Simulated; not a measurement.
# WO3 (P6/mmm): band gap by G0W0 on LDA

Aim: the quasiparticle gap of WO3 (P6/mmm), starting from LDA.

Main program and level: unnamed code; LDA, then G0W0 on it, plane waves, PAW.

### Step 1. The structure

Symmetry: P6/mmm, No. 191, hexagonal system. Conventional cell: a = 7.298 Å, b = 7.298 Å, c = 3.899 Å, α = 90.00°, β = 90.00°, γ = 120.00°. W has 6 O at 1.89 to 1.95 Å nearest. O has 2 W at 1.95 Å nearest. Nearest to O lie 2 W at 1.89 Å. Farther neighbours and most contacts between anions are not listed.

The cell and positions come from the Crystallography Open Database and are kept as given unless a step says otherwise. Spin-orbit coupling is left out unless a step names it. The default PAW set here is soft_2. Its files were made with PBE.

### Step 2. The LDA band structure

Levels along a band path and on the mesh show where this functional puts the band edges.

This step: DFT, LDA, plane waves, PAW.

File input.yaml:

```yaml
crystal:
  lattice:
    - [7.298, 0.0, 0.0]
    - [-3.649, 6.3202533968, 0.0]
    - [0.0, 0.0, 3.899]
  atoms:
    - { symbol: W, position: [0.5, 0.0, 0.0] }
    - { symbol: W, position: [0.5, 0.5, 0.0] }
    - { symbol: W, position: [0.0, 0.5, 0.0] }
    - { symbol: O, position: [0.5, 0.0, 0.5] }
    - { symbol: O, position: [0.5, 0.5, 0.5] }
    - { symbol: O, position: [0.0, 0.5, 0.5] }
    - { symbol: O, position: [0.212, 0.424, 0.0] }
    - { symbol: O, position: [0.788, 0.212, 0.0] }
    - { symbol: O, position: [0.576, 0.788, 0.0] }
    - { symbol: O, position: [0.788, 0.576, 0.0] }
    - { symbol: O, position: [0.212, 0.788, 0.0] }
    - { symbol: O, position: [0.424, 0.212, 0.0] }
kpoints:
  mp_grid: { grid: [6, 6, 6] }
  band_path:
    path:
      - [[0.0, 0.0, 0.0], [0.5, 0.0, 0.0], [0.33333333, 0.33333333, 0.0], [0.0, 0.0, 0.0], [0.0, 0.0, 0.5], [0.5, 0.0, 0.5], [0.33333333, 0.33333333, 0.5], [0.0, 0.0, 0.5]]
      - [[0.5, 0.0, 0.5], [0.5, 0.0, 0.0]]
      - [[0.33333333, 0.33333333, 0.5], [0.33333333, 0.33333333, 0.0]]
    npoints: 10
hamiltonian:
  xc: lda
scf:
  occupations: { method: fermi_dirac, width: 0.02 }
  n_extra_bands: 8
output:
  eigenvalues: true
  write_density: true
  write_potential: true
  elf: true
  volumetric_format: npy
```

The run is started by

```
$ dft run input.yaml --threads 3 --pin off --max-ram 92160MiB --backend cuda --events-out ev --progress --plain --runs-dir out --devices 1 --max-vram 13GiB
```

Numbers of over 12 decimals in the logs are rounded to 6 here.

Output:

```text
scf.n_extra_bands = 8 over 48 filled bands (N_el = 96.0): the run solves 56 bands
GPUs: using 1 of 1 available (devices: 1).
Engine: dft, x86_64-unknown-linux-gnu
Pseudopotentials: kind: paw
Pseudopotential: W, paw, valence charge 14, recommended cutoff 420 eV (normal), W.paw
Pseudopotential: O, paw, valence charge 6, recommended cutoff 420 eV (normal), O.paw
Functional definition: SPW92
  exchange = slater_x
  correlation = pw_c
device memory: the entry about to start is reckoned to put 3.5 GiB on a device that reports 69.9 GiB free (of which the cap on the GPU budget leaves the run 13.0 GiB)
GPU FFT provider: cuFFT
GPU libraries: cuBLAS 13.8.2, cuFFT 12.4.0, cuSOLVER 12.3.4
Crystal: 12 atoms, lattice volume = 179.842 Å³
Basis set: ecut = 420 eV, 3493 PW (Γ)
Bands: 56, of which v1, the nominal top of the filled ones, is band 48 counted from 1 (47 counted from 0)
Symmetry: 24 space group operations
Space group: P6/mmm (ITA 191), of the structure as read, at distance tolerance 5.6e-5 Å
k-points: 28 of 216
Non-local potential: W, projectors of the file, l = 0: 3, l = 1: 2, l = 2: 2, l = 3: 1
Non-local potential: O, projectors of the file, l = 0: 2, l = 1: 2, l = 2: 1
PAW form: soft (Blöchl's): semilocal exchange-correlation on the pseudo side does not see the compensation charge
PAW frozen core: W, regenerated for the run's functional, and the local potential with it (the file was generated under x = pbe(κ = 0.804, μ = 0.219515), c = pbe(β = 0.066725))
PAW frozen core: O, regenerated for the run's functional, and the local potential with it (the file was generated under x = pbe(κ = 0.804, μ = 0.219515), c = pbe(β = 0.066725))
PAW one-centre angular grid: W, 590 points (default); XC on 64 Gauss nodes
PAW one-centre angular grid: O, 110 points (default); XC on 64 Gauss nodes
Initial density: superposition of atomic densities (neutral atoms: chi_scale 0, normalization atom), corrected by the library's trained network
Initial wavefunctions: pseudopotential atomic-orbital guess
GPU buffer pool allocated for 67500 grid points (all kernels)
GPU transforms: local potential and band sums: pruned to the plane-wave sphere, on 50×50×27
Functional: x = slater, c = lda
SCF iter   1: F=—  HF=-35389.709789 eV  |F-HF|=—  |Δ(HF+E_count)|=         —  Δρ=2.05e-2  dr2=7.61e-1  ethr=1.77e-3  ⟨swp⟩=6.6  Hψ=6024  notcnv=0
preconditioner: auto → Resta (q_TF=auto, 2.457 Å⁻¹)  ε∞=6.7  [insulator: Δε(μ)=0.172 eV  Ē_g=9.801 eV  σ=0.020 eV  W_gap=0.96  n_scr=44 (ndim 8)  ℏωp=23.5 eV  f_vac=0.258  D(μ)=0.04/eV (n_scr^D=0)  ε∞_Penn≈6.7  vacuum switching on, ρ_ref=7.0e-3 e/Å³]
SCF iter   2: F=—  HF=-35389.580642 eV  |F-HF|=—  |Δ(HF+E_count)|=   1.29e-1  Δρ=8.78e-3  dr2=1.11e-1  ethr=7.92e-4  ⟨swp⟩=2.1  Hψ=2820  notcnv=0
SCF iter   3: F=—  HF=-35389.559013 eV  |F-HF|=—  |Δ(HF+E_count)|=   2.16e-2  Δρ=2.29e-3  dr2=5.78e-3  ethr=1.16e-4  ⟨swp⟩=2.1  Hψ=2588  notcnv=0
SCF iter   4: F=—  HF=-35389.558154 eV  |F-HF|=—  |Δ(HF+E_count)|=   8.59e-4  Δρ=9.86e-4  dr2=1.60e-3  ethr=6.02e-6  ⟨swp⟩=2.4  Hψ=2794  notcnv=0
SCF iter   5: F=—  HF=-35389.558114 eV  |F-HF|=—  |Δ(HF+E_count)|=   4.03e-5  Δρ=2.80e-4  dr2=1.59e-4  ethr=1.67e-6  ⟨swp⟩=2.0  Hψ=2324  notcnv=0
SCF iter   6: F=—  HF=-35389.557473 eV  |F-HF|=—  |Δ(HF+E_count)|=   6.40e-4  Δρ=1.29e-4  dr2=4.25e-5  ethr=1.66e-7  ⟨swp⟩=2.0  Hψ=2453  notcnv=0
SCF iter   7: F=—  HF=-35389.557590 eV  |F-HF|=—  |Δ(HF+E_count)|=   1.17e-4  Δρ=5.59e-5  dr2=7.25e-6  ethr=4.43e-8  ⟨swp⟩=1.5  Hψ=1630  notcnv=0
SCF iter   8: F=-35389.557590 eV  HF=-35389.557590 eV  |F-HF|=3.16e-8  |Δ(HF+E_count)|=   4.15e-7  Δρ=5.48e-6  dr2=6.38e-8  ethr=1.04e-10  ⟨swp⟩=2.2  Hψ=4821  notcnv=0
SCF 1 converged in 8 iterations: F = -35389.557590 eV  dr2 = 6.38e-8
  greatest PAW one-centre occupation: 1.000 electrons in one spin orbital (limit 2), on the W atom at site 2 (counted from 0), in its partial waves of l = 0
device memory: the entry about to start is reckoned to put 3.4 GiB on a device that reports 61.2 GiB free (of which the cap on the GPU budget leaves the run 13.0 GiB)
NSCF: frozen V_eff on 93 k-points
SCF converged after 8 iterations
Free energy (F): -35389.557590 eV
Harris-Foulkes:  -35389.557590 eV  (|F-HF|=3.16e-8)
Internal energy: -35389.557590 eV  (E = F + TS)
E sigma→0 (E₀):  -35389.557590 eV
Entropy (-TS):   -0.000000 eV (-0.000 meV/atom)
Fermi energy:    4.897176 eV
--- Per-component energies (eV) ---
  E_band       = -1188.130236
  E_kinetic    = 2897.584816
  E_local      = -10065.970735  (includes V_loc(G=0)·N_el)
  E_nonlocal   = 457.257162
  E_hartree    = 3888.934108
  E_xc         = -1435.003801
  E_vxc        = -1539.134660  (∫ρ·V_xc dr)
  E_paw        = -26248.697111  (= ΣΔE_a)
  E_vpaw       = -715.766387  (= ΣTr[D̂ρ^β])
  E_aug_tail   = 0.022445  (compensation charges beyond the density's cutoff)
  E_ewald      = -4885.406227
  E_core_change = 1.721752  (= ΣΔE_core)
  E_smearing   = -0.000000  (= −TS)
  E_closure    = 0.000000  (closes the sum)
  Σ components = -35389.557590   (vs F -35389.557590, Δ=0.00e0)
--- Band table (eV; the first three rows and the last of 28) ---
  k-point 0: bands = [... 44 lower, 3.5385, 3.6890, 3.7336, 3.7336, 5.1357, 5.2543, 5.2543, 7.0086, ... 4 higher]
  k-point 1: bands = [... 44 lower, 3.3264, 3.5688, 3.5998, 3.5998, 6.2389, 6.3216, 6.3216, 7.0174, ... 4 higher]
  k-point 2: bands = [... 44 lower, 3.3280, 4.2831, 4.3594, 4.3594, 7.0309, 7.0309, 7.6987, 7.7583, ... 4 higher]
  k-point 27: bands = [... 44 lower, 3.7857, 4.3152, 4.4049, 4.4049, 7.0880, 8.5836, 8.5836, 8.6098, ... 4 higher]
```

The job ended after 9.5 s (1 × NVIDIA H100 80GB HBM3 (shared by 6 runs) with 3 threads of AMD EPYC 7R13 (Zen 3), shared host; peak memory 1 GiB; 6.5 s of CPU time).

This step gave:

```yaml
filled_bands: 48
gap: 0.5146 eV
valence_top_at: A
conduction_bottom_at: Γ
least_direct_gap: 1.402 eV
```

Over mesh and path the gap is 0.515 eV, from k = (0.000, 0.000, 0.500) to k = Γ. The least direct gap found is 1.402 eV, at k = Γ.

The electronic bands at the labelled points (eV, zero at the top of the highest nominally filled band):

```csv
point,band 45,band 46,band 47,band 48,band 49,band 50,band 51,band 52
Γ,-1.08,-0.93,-0.89,-0.89,0.51,0.63,0.63,2.39
halfway,-1.16,-1.01,-1.01,-0.90,0.59,1.34,1.35,2.58
M,-1.17,-0.91,-0.87,-0.82,0.59,2.52,2.59,2.60
halfway,-1.22,-1.09,-0.94,-0.73,0.97,2.12,2.26,2.50
K,-1.31,-1.08,-1.08,-0.67,1.69,1.69,1.89,2.41
halfway,-1.24,-1.06,-1.04,-0.88,0.92,1.03,1.76,2.56
Γ,-1.08,-0.93,-0.89,-0.89,0.51,0.63,0.63,2.39
halfway,-1.30,-0.66,-0.59,-0.59,2.39,2.40,2.40,2.46
A,-1.29,-0.08,0.00,0.00,2.42,2.42,3.73,3.78
halfway,-1.16,-0.18,-0.11,-0.02,2.60,2.85,3.76,3.89
L,-0.59,-0.54,-0.44,-0.03,2.63,3.51,3.76,4.14
halfway,-0.69,-0.44,-0.33,-0.08,2.54,3.68,3.82,4.10
H,-0.84,-0.31,-0.22,-0.22,2.47,3.96,3.96,3.99
halfway,-1.05,-0.25,-0.08,-0.06,2.59,3.00,3.80,3.85
A,-1.29,-0.08,0.00,0.00,2.42,2.42,3.73,3.78
jump to L,-0.59,-0.54,-0.44,-0.03,2.63,3.51,3.76,4.14
halfway,-0.77,-0.67,-0.64,-0.64,2.44,2.62,3.23,3.34
M,-1.17,-0.91,-0.87,-0.82,0.59,2.52,2.59,2.60
jump to H,-0.84,-0.31,-0.22,-0.22,2.47,3.96,3.96,3.99
halfway,-0.70,-0.68,-0.63,-0.63,2.44,2.78,2.78,2.97
K,-1.31,-1.08,-1.08,-0.67,1.69,1.69,1.89,2.41
```

Electrostatic potential energy in the ab plane at fractional z = 0.000, with atoms of W and O within 0.2 Å of it. With pseudopotentials it is smooth inside the atoms' cores, unlike the true potential.

Ten even steps from '0' (-64 eV) to '9' (12 eV), each cell a mean:
```
99999985100268999999
99999875213678999999
99985467556546999999
99852368885226999999
99732489984238999999
98645899985479999999
87778999987678986688
43478999864347732476
00378998620036422562
00476577300047545630
02652365100268888510
36631375213689998521
78644787557899998755
99888998767999986678
99999997335999843489
99999984126888522599
99999984357777435899
99999986664347678999
99999998620037899999
99999997300048999999
```
Columns run along a (7.3 Å; values clipped at the 3rd and 97th percentile), rows up along b (7.3 Å). Atoms in or near the plane, at fractional coordinates: W at (0.50, 0.00), W at (0.50, 0.50), W at (0.00, 0.50), O at (0.21, 0.42), O at (0.79, 0.21), O at (0.58, 0.79), O at (0.79, 0.58), O at (0.21, 0.79), O at (0.42, 0.21).

ELF in the ab plane at fractional z = 0.000, with atoms of W and O within 0.2 Å of it. It is the smooth field of the valence electrons, not physical close to the nuclei.

Values, 11 rows by 16 columns, each cell a mean:
```
0.00 0.03 0.17 0.36 0.46 0.28 0.55 0.56 0.52 0.44 0.44 0.43 0.21 0.04 0.00 0.00
0.03 0.32 0.72 0.72 0.75 0.57 0.26 0.37 0.55 0.65 0.79 0.75 0.32 0.03 0.03 0.02
0.12 0.63 0.77 0.52 0.71 0.44 0.19 0.64 0.69 0.54 0.75 0.41 0.13 0.33 0.43 0.17
0.18 0.39 0.54 0.55 0.29 0.06 0.18 0.53 0.56 0.47 0.24 0.32 0.70 0.79 0.77 0.33
0.56 0.62 0.30 0.29 0.45 0.38 0.19 0.46 0.54 0.64 0.34 0.69 0.51 0.64 0.57 0.46
0.31 0.55 0.50 0.68 0.73 0.57 0.49 0.46 0.31 0.56 0.39 0.75 0.72 0.50 0.51 0.46
0.42 0.49 0.76 0.54 0.72 0.33 0.45 0.54 0.45 0.21 0.17 0.26 0.24 0.22 0.44 0.54
0.16 0.60 0.77 0.66 0.32 0.27 0.53 0.65 0.71 0.41 0.07 0.30 0.64 0.70 0.61 0.28
0.05 0.21 0.23 0.08 0.34 0.76 0.59 0.55 0.69 0.28 0.32 0.74 0.50 0.65 0.75 0.24
0.01 0.01 0.01 0.18 0.61 0.79 0.71 0.54 0.46 0.44 0.34 0.72 0.76 0.69 0.38 0.05
0.00 0.00 0.01 0.07 0.20 0.28 0.37 0.53 0.33 0.65 0.26 0.25 0.22 0.10 0.02 0.00
```
Columns run along a (7.3 Å), rows up along b (7.3 Å). Atoms in or near the plane, at fractional coordinates: W at (0.50, 0.00), W at (0.50, 0.50), W at (0.00, 0.50), O at (0.21, 0.42), O at (0.79, 0.21), O at (0.58, 0.79), O at (0.79, 0.58), O at (0.21, 0.79), O at (0.42, 0.21).

[end of part 1 of 2]

[Paths, hosts, dates, memory and timing lines, banners, echoed tables and standing remarks are left out of the program output.]

[Logs are printed without paths, hosts, clocks, repeated set-up lines and the standing remarks that a program may print on its own settings, such as how far it seeks lower states.]

[Runs of the session that timed out or met a known fault of the program may be left out.]

[Cells called generated may have been cut or substituted from an entry of the Crystallography Open Database or the Materials Project.]

[Hosts, paths, dates, database ids (printed as entryN), source tags and the programs' standing remarks are cut or masked in the printed files.]

[Where an RPA ε∞ is given, it is that of the G0W0 mesh and is not shown converged in it. Names of k-points follow the symmetry that the program found, which can be lower than the space group named. Band edges on a path are those of the sampled points; other points can move an edge, and change direct to indirect where valleys lie close.]

[Hybrid gaps are those of their k-mesh and are not shown converged in it.]
